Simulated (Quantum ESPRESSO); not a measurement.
## Strain and the band edges of LiHF2

Aim: how do the band edges of LiHF2 move and split under small strains? The cell was relaxed beforehand at this level; its volume lies 4.0 % under that of the starting entry.

Method: DFT LDA, scalar-relativistic, plane waves, GBRV ultrasoft pseudopotentials, in Quantum ESPRESSO 7.5.

## 1. The starting structure

Symmetry: R-3m, No. 166, trigonal system. Conventional cell: a = 2.883 Å, b = 2.883 Å, c = 13.018 Å, α = 90.00°, β = 90.00°, γ = 120.00°. Nearest to Li lie 6 F at 1.96 Å. Nearest to H lie 2 F at 1.14 Å. F has 1 H at 1.14 Å and 3 Li at 1.96 Å nearest. Farther neighbours and most contacts between anions are not listed.

## 2. Ground state

The self-consistent density of the unstrained cell, on which its band runs build.

Contents of scf.in:

```
&CONTROL
  calculation = 'scf'
  prefix      = 'x'
  outdir      = './tmp'
  pseudo_dir  = './pseudo'
  tprnfor     = .true.
  tstress     = .true.
/
&SYSTEM
  ibrav       = 0
  nat         = 4
  ntyp        = 3
  ecutwfc     = 45.0
  ecutrho     = 270.0
  occupations = 'fixed'
  nbnd        = 11
/
&ELECTRONS
  conv_thr         = 1.0d-12
  mixing_beta      = 0.7
  electron_maxstep = 100
/
ATOMIC_SPECIES
 Li      6.9400  Li.upf
 H       1.0080  H.upf
 F      18.9984  F.upf
CELL_PARAMETERS angstrom
     1.441544658    0.832276197    4.339390717
    -1.441544658    0.832276197    4.339390717
     0.000000000   -1.664552393    4.339390717
ATOMIC_POSITIONS crystal
 Li     0.000000000   0.000000000   0.000000000
 H      0.500000000   0.500000000   0.500000000
 F      0.412503958   0.412503958   0.412503958
 F      0.587496042   0.587496042   0.587496042
K_POINTS automatic
 9 9 9 0 0 0
```

Run with:

```bash
$ OMP_NUM_THREADS=1 mpirun -n 4 pw.x -nk 4 -in scf.in > scf.out
```

The program printed:

```text
Program PWSCF v.7.5

     This program is part of the open-source Quantum ESPRESSO suite
     for quantum simulation of materials; please cite
         "P. Giannozzi et al., J. Phys.:Condens. Matter 21 395502 (2009);
         "P. Giannozzi et al., J. Phys.:Condens. Matter 29 465901 (2017);
         "P. Giannozzi et al., J. Chem. Phys. 152 154105 (2020);
     in publications or presentations arising from this work. More details at

     Message from routine setup:
[...]
SCF correction compared to forces is large: reduce conv_thr to get better values

     Computing stress (Cartesian axis) and pressure

          total   stress  (Ry/bohr**3)                   (kbar)     P=       -0.11
  -0.00000092  -0.00000000   0.00000000           -0.14       -0.00        0.00
  -0.00000000  -0.00000092   0.00000000           -0.00       -0.14        0.00
   0.00000000   0.00000000  -0.00000045            0.00        0.00       -0.07

     Writing all to output data dir ./tmp/x.save/ :
     XML data file, charge density, pseudopotentials, collected wavefunctions

   JOB DONE.
[key lines of the parts left out:]
!    total energy              =    -112.94245235 Ry
convergence has been achieved in  10 iterations
```

Run time: 11 s. Hardware: 4 MPI ranks of Arm Neoverse V1, shared host; peak memory 0.08 GiB; 44 s of CPU time.

Numbers from this step:

| Item | Value |
| --- | --- |
| free energy | -1536.6603 eV |
| energy per atom | -384.1651 eV |
| volume per atom | 7.809 Å³ |
| pressure | -0.01167 GPa |
| gap on the ground-state mesh | 8.202 eV |

At this level the gap is 8.20 eV on the k-mesh of the self-consistent run, which can miss the band edges.

## 3. Curvature at the band edges

Central differences along 13 directions give the curvature at each extremum. Two step lengths are used, which the caption names.

Contents of bands.in:

```
&CONTROL
  verbosity = 'high'
  calculation = 'bands'
  prefix      = 'x'
  outdir      = './tmp'
  pseudo_dir  = './pseudo'
/
&SYSTEM
  nbnd = 19
  ibrav       = 0
  nat         = 4
  ntyp        = 3
  ecutwfc     = 45.0
  ecutrho     = 270.0
  occupations = 'fixed'
/
&ELECTRONS
  diago_full_acc = .true.
  diago_thr_init = 1.0d-9
  conv_thr         = 1.0d-12
  mixing_beta      = 0.7
  electron_maxstep = 100
/
ATOMIC_SPECIES
 Li      6.9400  Li.upf
 H       1.0080  H.upf
 F      18.9984  F.upf
CELL_PARAMETERS angstrom
     1.441544658    0.832276197    4.339390717
    -1.441544658    0.832276197    4.339390717
     0.000000000   -1.664552393    4.339390717
ATOMIC_POSITIONS crystal
 Li     0.000000000   0.000000000   0.000000000
 H      0.500000000   0.500000000   0.500000000
 F      0.412503958   0.412503958   0.412503958
 F      0.587496042   0.587496042   0.587496042
K_POINTS crystal
 159
   0.000000000  0.000000000  0.000000000 1
   0.001835432 -0.001835432  0.000000000 1
   0.001059687  0.001059687 -0.002119374 1
   0.005525084  0.005525084  0.005525084 1
   0.002047158 -0.000548534 -0.001498624 1
   0.000548534 -0.002047158  0.001498624 1
   0.005204670  0.002608978  0.003906824 1
  -0.002608978 -0.005204670 -0.003906824 1
      [... 151 more points cut here ...]
```

Run with:

```bash
$ OMP_NUM_THREADS=1 mpirun -n 4 pw.x -nk 4 -in bands.in > bands.out
```

The program printed:

```text
[banner, memory and clock lines left out]
Program PWSCF v.7.5

     Atomic positions and unit cell read from directory:
     ./tmp/x.save/

     Message from routine setup:
     using ibrav=0 with symmetry is DISCOURAGED, use correct ibrav instead

     G-vector sticks info

     bravais-lattice index     =            0
     lattice parameter (alat)  =       8.7829  a.u.
     unit-cell volume          =     210.8008 (a.u.)^3
     number of atoms/cell      =            4
     number of atomic types    =            3
     number of electrons       =        18.00
[...]
23.3403  25.1171  27.4492

          k =-0.0000 0.0059-0.0000 (  1073 PWs)   bands (ev):

[...]
23.3403  25.1171  27.4490

          k =-0.0000-0.0000 0.0059 (  1073 PWs)   bands (ev):

[...]
23.3407  25.1112  27.4485

     [... levels at further points cut ...]
          k = 0.0342-0.0342-0.5697 (  1076 PWs)   bands (ev):

   -40.0561 -21.4868 -20.5955  -5.5510  -2.8558  -1.4956  -1.4854  -0.8963
    -0.8829   8.2038  11.7699  14.9050  19.0189  19.0671  21.8019  24.0026
    24.5808  24.8049  26.8127

     XML data file, pseudopotentials, collected wavefunctions
```

Wall time 16 s (4 MPI ranks); peak memory 0.08 GiB; 64 s of CPU time.

This step gave:

```
gap                             : 8.198 eV
least direct gap at the extrema : 8.419 eV
```

Principal masses from central differences at 0.008 and 0.03 1/Å; none where several bands meet, where no mass tensor could be fitted or where the gap at the point is too small for a parabola; 0.04 and 0.08 1/Å away from Γ, extrapolated to zero step, since the plane-wave count jumps with k. Band extrema:

```tsv
band	point	k1	k2	k3	valleys in the zone	degeneracy	E - E_VBM (eV)	direct gap there (eV)	m1 (m_e)	m2 (m_e)	m3 (m_e)	DOS mass of one valley (m_e)	conductivity mass (m_e)	non-parabolicity (1/eV)
conduction	Γ	0	0	0	1	1	8.198	8.419	0.749	0.749	0.795	0.764	0.764	-
valence	(0.38,0.44,0.44)	0.3784	0.4434	0.4434	6	1	0	9.168	1.86	3.73	32.8	6.1	3.58	-
valence	T	-0.5	-0.5	0.5	1	2	-0.0013	9.071	-	-	-	-	-	-
```

The refined gap is 8.198 eV, 4 meV under the value on the ground-state mesh, which misses an extremum.

## 4. Ground state of the strained cell: uniform, +1 %

Uniform scaling of the cell gives the volume potentials and the stiffness against it.

The cell differs from the one that the last finished run ended in (a 4.648 → 4.694 Å, b 4.648 → 4.694 Å, c 4.648 → 4.694 Å).

Contents of relax.in:

```
&CONTROL
  calculation   = 'relax'
  prefix        = 'x'
  outdir        = './tmp'
  pseudo_dir    = './pseudo'
  tprnfor       = .true.
  tstress       = .true.
  forc_conv_thr = 1.5d-04
  etot_conv_thr = 1.0d-06
  nstep         = 40
/
&SYSTEM
  ibrav       = 0
  nat         = 4
  ntyp        = 3
  ecutwfc     = 45.0
  ecutrho     = 270.0
  occupations = 'fixed'
  nbnd        = 11
/
&ELECTRONS
  conv_thr         = 1.0d-10
  mixing_beta      = 0.7
  electron_maxstep = 100
/
&IONS
/
ATOMIC_SPECIES
 Li      6.9400  Li.upf
 H       1.0080  H.upf
 F      18.9984  F.upf
CELL_PARAMETERS angstrom
     1.455960105    0.840598959    4.382784624
    -1.455960105    0.840598959    4.382784624
     0.000000000   -1.681197917    4.382784624
ATOMIC_POSITIONS crystal
 Li     0.000000000   0.000000000   0.000000000
 H      0.500000000   0.500000000   0.500000000
 F      0.412503958   0.412503958   0.412503958
 F      0.587496042   0.587496042   0.587496042
K_POINTS automatic
 6 6 6 0 0 0
```

Run with:

```bash
$ OMP_NUM_THREADS=1 mpirun -n 4 pw.x -nk 4 -in relax.in > relax.out
```

The program printed:

```text
[banner, memory and clock lines left out]
Program PWSCF v.7.5

     Message from routine setup:
     using ibrav=0 with symmetry is DISCOURAGED, use correct ibrav instead

     G-vector sticks info

     bravais-lattice index     =            0
     lattice parameter (alat)  =       8.8707  a.u.
     unit-cell volume          =     217.1882 (a.u.)^3
     number of atoms/cell      =            4
     number of atomic types    =            3
     number of electrons       =        18.00
[...]
bfgs converged in   4 scf cycles and   3 bfgs steps
     (criteria: energy <  1.0E-06 Ry, force <  1.5E-04 Ry/Bohr)

     End of BFGS Geometry Optimization

     Final energy             =    -112.9420242915 Ry

     File ./tmp/x.bfgs deleted, as requested
Begin final coordinates

ATOMIC_POSITIONS (crystal)
[...]
F                0.4129933075        0.4129933075        0.4129933075
F                0.5870066925        0.5870066925        0.5870066925
End final coordinates

     XML data file, charge density, pseudopotentials, collected wavefunctions
[key lines of the parts left out:]
!    total energy              =    -112.94202429 Ry
convergence has been achieved in   4 iterations
```

Run time: 10 s. Hardware: 4 MPI ranks; peak memory 0.18 GiB.

The steps of the relaxation:

```tsv
step	energy less that of the first step (eV)	largest force (eV/Å)
1	0.0000	0.1998
2	-0.0011	0.0725
3	-0.0013	0.0010
4	-0.0013	0.0004
```

The relaxation ends 0.3 meV an atom lower, with a largest force of 3.6e-4 eV/Å.

## 5. Strained cell: uniform, +1 %

The levels at the band extrema in this cell.

Contents of bands.in:

```
&CONTROL
  verbosity = 'high'
  calculation   = 'bands'
  prefix        = 'x'
  outdir        = './tmp'
  pseudo_dir    = './pseudo'
/
&SYSTEM
  nbnd = 16
  ibrav       = 0
  nat         = 4
  ntyp        = 3
  ecutwfc     = 45.0
  ecutrho     = 270.0
  occupations = 'fixed'
/
&ELECTRONS
  diago_full_acc = .true.
  diago_thr_init = 1.0d-9
  conv_thr         = 1.0d-10
  mixing_beta      = 0.7
  electron_maxstep = 100
/
ATOMIC_SPECIES
 Li      6.9400  Li.upf
 H       1.0080  H.upf
 F      18.9984  F.upf
CELL_PARAMETERS angstrom
     1.455960105    0.840598959    4.382784624
    -1.455960105    0.840598959    4.382784624
     0.000000000   -1.681197917    4.382784624
ATOMIC_POSITIONS crystal
 Li     0.000000000   0.000000000   0.000000000
 H      0.500000000   0.500000000   0.500000000
 F      0.412993308   0.412993308   0.412993308
 F      0.587006692   0.587006692   0.587006692
K_POINTS crystal
 4
   0.000000000  0.000000000  0.000000000 1
  -0.378365678 -0.443363449 -0.443363449 1
  -0.443363449 -0.378365678 -0.443363449 1
  -0.443363449 -0.443363449 -0.378365678 1
```

Run with:

```bash
$ OMP_NUM_THREADS=1 mpirun -n 4 pw.x -nk 4 -in bands.in > bands.out
```

The program printed:

```text
[banner, memory and clock lines left out]
Program PWSCF v.7.5

     Atomic positions and unit cell read from directory:
     ./tmp/x.save/

     Message from routine setup:
     using ibrav=0 with symmetry is DISCOURAGED, use correct ibrav instead

     G-vector sticks info

     bravais-lattice index     =            0
     lattice parameter (alat)  =       8.8707  a.u.
     unit-cell volume          =     217.1882 (a.u.)^3
     number of atoms/cell      =            4
     number of atomic types    =            3
     number of electrons       =        18.00
[...]
-40.3705 -21.8887 -20.4098  -6.8949  -1.5023  -1.5023  -1.4425  -1.3179
    -1.3179   6.9420  11.6856  15.7007  17.2714  18.9564  18.9564  22.8287

          k = 0.1048 0.0605-0.4517 (  1100 PWs)   bands (ev):

   -40.3686 -21.6435 -20.7239  -5.8174  -2.9289  -1.7720  -1.7276  -1.1987
[...]
k =-0.1048 0.0605-0.4517 (  1100 PWs)   bands (ev):

[...]
k = 0.0000-0.1210-0.4517 (  1100 PWs)   bands (ev):

   -40.3686 -21.6435 -20.7239  -5.8174  -2.9289  -1.7720  -1.7276  -1.1987
    -1.1134   7.9452  11.2762  14.6692  18.3378  18.6101  20.8071  22.9249

     XML data file, pseudopotentials, collected wavefunctions
```

The job ended after 1.1 s (4 MPI ranks; peak memory 0.18 GiB).

From the highest filled level of the list; bands 1 to 9 are filled. Levels at the listed points:

```tsv
k1	k2	k3	band 7 (eV)	band 8 (eV)	band 9 (eV)	band 10 (eV)	band 11 (eV)	band 12 (eV)
0	0	0	-0.3291	-0.2045	-0.2045	8.055	12.8	16.81
-0.3784	-0.4434	-0.4434	-0.6142	-0.0853	0	9.059	12.39	15.78
-0.4434	-0.3784	-0.4434	-0.6142	-0.0853	0	9.059	12.39	15.78
-0.4434	-0.4434	-0.3784	-0.6142	-0.0853	0	9.059	12.39	15.78
```

## 6. Ground state of the strained cell: uniform, -1 %

The same strain reversed: the difference of the two runs gives the linear term.

The cell differs from the one that the last finished run ended in (a 4.694 → 4.601 Å, b 4.694 → 4.601 Å, c 4.694 → 4.601 Å).

Edit relax.in of step 4 so:

```diff
@@ -32,5 +32,5 @@
 CELL_PARAMETERS angstrom
-     1.455960105    0.840598959    4.382784624
-    -1.455960105    0.840598959    4.382784624
-     0.000000000   -1.681197917    4.382784624
+     1.427129212    0.823953435    4.295996810
+    -1.427129212    0.823953435    4.295996810
+     0.000000000   -1.647906869    4.295996810
 ATOMIC_POSITIONS crystal
```

Run with:

```bash
$ OMP_NUM_THREADS=1 mpirun -n 4 pw.x -nk 4 -in relax.in > relax.out
```

The program printed:

```text
[banner, memory and clock lines left out]
Program PWSCF v.7.5

     Message from routine setup:
     using ibrav=0 with symmetry is DISCOURAGED, use correct ibrav instead

     G-vector sticks info

     bravais-lattice index     =            0
     lattice parameter (alat)  =       8.6950  a.u.
     unit-cell volume          =     204.5398 (a.u.)^3
     number of atoms/cell      =            4
     number of atomic types    =            3
     number of electrons       =        18.00
[...]
bfgs converged in   4 scf cycles and   3 bfgs steps
     (criteria: energy <  1.0E-06 Ry, force <  1.5E-04 Ry/Bohr)

     End of BFGS Geometry Optimization

     Final energy             =    -112.9419646292 Ry

     File ./tmp/x.bfgs deleted, as requested
Begin final coordinates

ATOMIC_POSITIONS (crystal)
[...]
F                0.4120332214        0.4120332214        0.4120332214
F                0.5879667786        0.5879667786        0.5879667786
End final coordinates

     XML data file, charge density, pseudopotentials, collected wavefunctions
[key lines of the parts left out:]
!    total energy              =    -112.94196463 Ry
convergence has been achieved in   4 iterations
```

It took 9.7 s on 4 MPI ranks; peak memory 0.18 GiB; 39 s of CPU time.

Step by step:

```tsv
step	energy less that of the first step (eV)	largest force (eV/Å)
1	0.0000	0.2136
2	-0.0012	0.0584
3	-0.0013	0.0007
4	-0.0013	0.0002
```

The relaxed structure:

```
Li H F
1.0
     1.42713    0.82395    4.29600
    -1.42713    0.82395    4.29600
     0.00000   -1.64791    4.29600
Li H F
1 1 2
Direct
  0.00000 0.00000 0.00000
  0.50000 0.50000 0.50000
  0.41203 0.41203 0.41203
  0.58797 0.58797 0.58797
```

The relaxation ends 0.3 meV an atom lower, with a largest force of 1.8e-4 eV/Å.

## 7. Strained cell: uniform, -1 %

Edit bands.in of step 5 so:

```diff
@@ -28,5 +28,5 @@
 CELL_PARAMETERS angstrom
-     1.455960105    0.840598959    4.382784624
-    -1.455960105    0.840598959    4.382784624
-     0.000000000   -1.681197917    4.382784624
+     1.427129212    0.823953435    4.295996810
+    -1.427129212    0.823953435    4.295996810
+     0.000000000   -1.647906869    4.295996810
 ATOMIC_POSITIONS crystal
@@ -34,4 +34,4 @@
  H      0.500000000   0.500000000   0.500000000
- F      0.412993308   0.412993308   0.412993308
- F      0.587006692   0.587006692   0.587006692
+ F      0.412033221   0.412033221   0.412033221
+ F      0.587966779   0.587966779   0.587966779
 K_POINTS crystal
```

Run with:

```bash
$ OMP_NUM_THREADS=1 mpirun -n 4 pw.x -nk 4 -in bands.in > bands.out
```

The program printed:

```text
[banner, memory and clock lines left out]
Program PWSCF v.7.5

     Atomic positions and unit cell read from directory:
     ./tmp/x.save/

     Message from routine setup:
     using ibrav=0 with symmetry is DISCOURAGED, use correct ibrav instead

     G-vector sticks info

     bravais-lattice index     =            0
     lattice parameter (alat)  =       8.6950  a.u.
     unit-cell volume          =     204.5398 (a.u.)^3
     number of atoms/cell      =            4
     number of atomic types    =            3
     number of electrons       =        18.00
[...]
-39.7383 -21.6217 -20.0230  -6.6557  -1.0360  -1.0360  -0.9355  -0.8753
    -0.8753   7.7089  12.4855  16.9313  18.2346  19.9541  19.9541  23.8683

          k = 0.1048 0.0605-0.4517 (  1046 PWs)   bands (ev):

   -39.7357 -21.3395 -20.3923  -5.4470  -2.5548  -1.3437  -1.2961  -0.7306
[...]
k =-0.1048 0.0605-0.4517 (  1046 PWs)   bands (ev):

[...]
k =-0.0000-0.1210-0.4517 (  1046 PWs)   bands (ev):

   -39.7357 -21.3395 -20.3923  -5.4470  -2.5548  -1.3437  -1.2961  -0.7306
    -0.6375   8.6436  12.3918  15.4205  19.3157  19.5957  22.0477  23.9904

     XML data file, pseudopotentials, collected wavefunctions
```

Run time: 1.1 s. Hardware: 4 MPI ranks; peak memory 0.18 GiB.

From the highest filled level of the list; bands 1 to 9 are filled. Levels at the listed points:

```tsv
k1	k2	k3	band 7 (eV)	band 8 (eV)	band 9 (eV)	band 10 (eV)	band 11 (eV)	band 12 (eV)
0	0	0	-0.298	-0.2377	-0.2377	8.346	13.12	17.57
-0.3784	-0.4434	-0.4434	-0.6586	-0.0931	0	9.281	13.03	16.06
-0.4434	-0.3784	-0.4434	-0.6586	-0.0931	0	9.281	13.03	16.06
-0.4434	-0.4434	-0.3784	-0.6586	-0.0931	0	9.281	13.03	16.06
```

## 8. Ground state of the strained cell: along x, +1 %

A stretch along x gives the potentials and stresses for that axis.

The cell differs from the one that the last finished run ended in (a 4.601 → 4.652 Å, b 4.601 → 4.652 Å, c 4.601 → 4.648 Å, γ 36.1 → 36.5°).

Edit relax.in of step 6 so:

```diff
@@ -32,5 +32,5 @@
 CELL_PARAMETERS angstrom
-     1.427129212    0.823953435    4.295996810
-    -1.427129212    0.823953435    4.295996810
-     0.000000000   -1.647906869    4.295996810
+     1.455960105    0.832276197    4.339390717
+    -1.455960105    0.832276197    4.339390717
+     0.000000000   -1.664552393    4.339390717
 ATOMIC_POSITIONS crystal
```

Run with:

```bash
$ OMP_NUM_THREADS=1 mpirun -n 4 pw.x -nk 4 -in relax.in > relax.out
```

The program printed:

```text
[banner, memory and clock lines left out]
Program PWSCF v.7.5

     Message from routine setup:
     using ibrav=0 with symmetry is DISCOURAGED, use correct ibrav instead

     G-vector sticks info

     bravais-lattice index     =            0
     lattice parameter (alat)  =       8.7914  a.u.
     unit-cell volume          =     212.9088 (a.u.)^3
     number of atoms/cell      =            4
     number of atomic types    =            3
     number of electrons       =        18.00
[...]
bfgs converged in   3 scf cycles and   2 bfgs steps
     (criteria: energy <  1.0E-06 Ry, force <  1.5E-04 Ry/Bohr)

     End of BFGS Geometry Optimization

     Final energy             =    -112.9423950286 Ry

     File ./tmp/x.bfgs deleted, as requested
Begin final coordinates

ATOMIC_POSITIONS (crystal)
[...]
F                0.4124722328        0.4124722328        0.4124028059
F                0.5875277672        0.5875277672        0.5875971941
End final coordinates

     XML data file, charge density, pseudopotentials, collected wavefunctions
[key lines of the parts left out:]
!    total energy              =    -112.94239503 Ry
convergence has been achieved in   6 iterations
```

Elapsed: 15 s, on 4 MPI ranks; peak memory 0.18 GiB; 59 s of CPU time.

Hardly anything moved in the relaxation; the energy changed by under 0.2 meV an atom.

(Part 1 of 2 ends here.)

[Launcher and loader lines and one remark on files are left out of these logs.]

[Logs are printed without paths, hosts, clocks, repeated set-up lines and the standing remarks that a program may print on its own settings, such as how far it seeks lower states.]

[Hosts, paths, dates, database ids (printed as entryN), source tags and the programs' standing remarks are cut or masked in the printed files.]
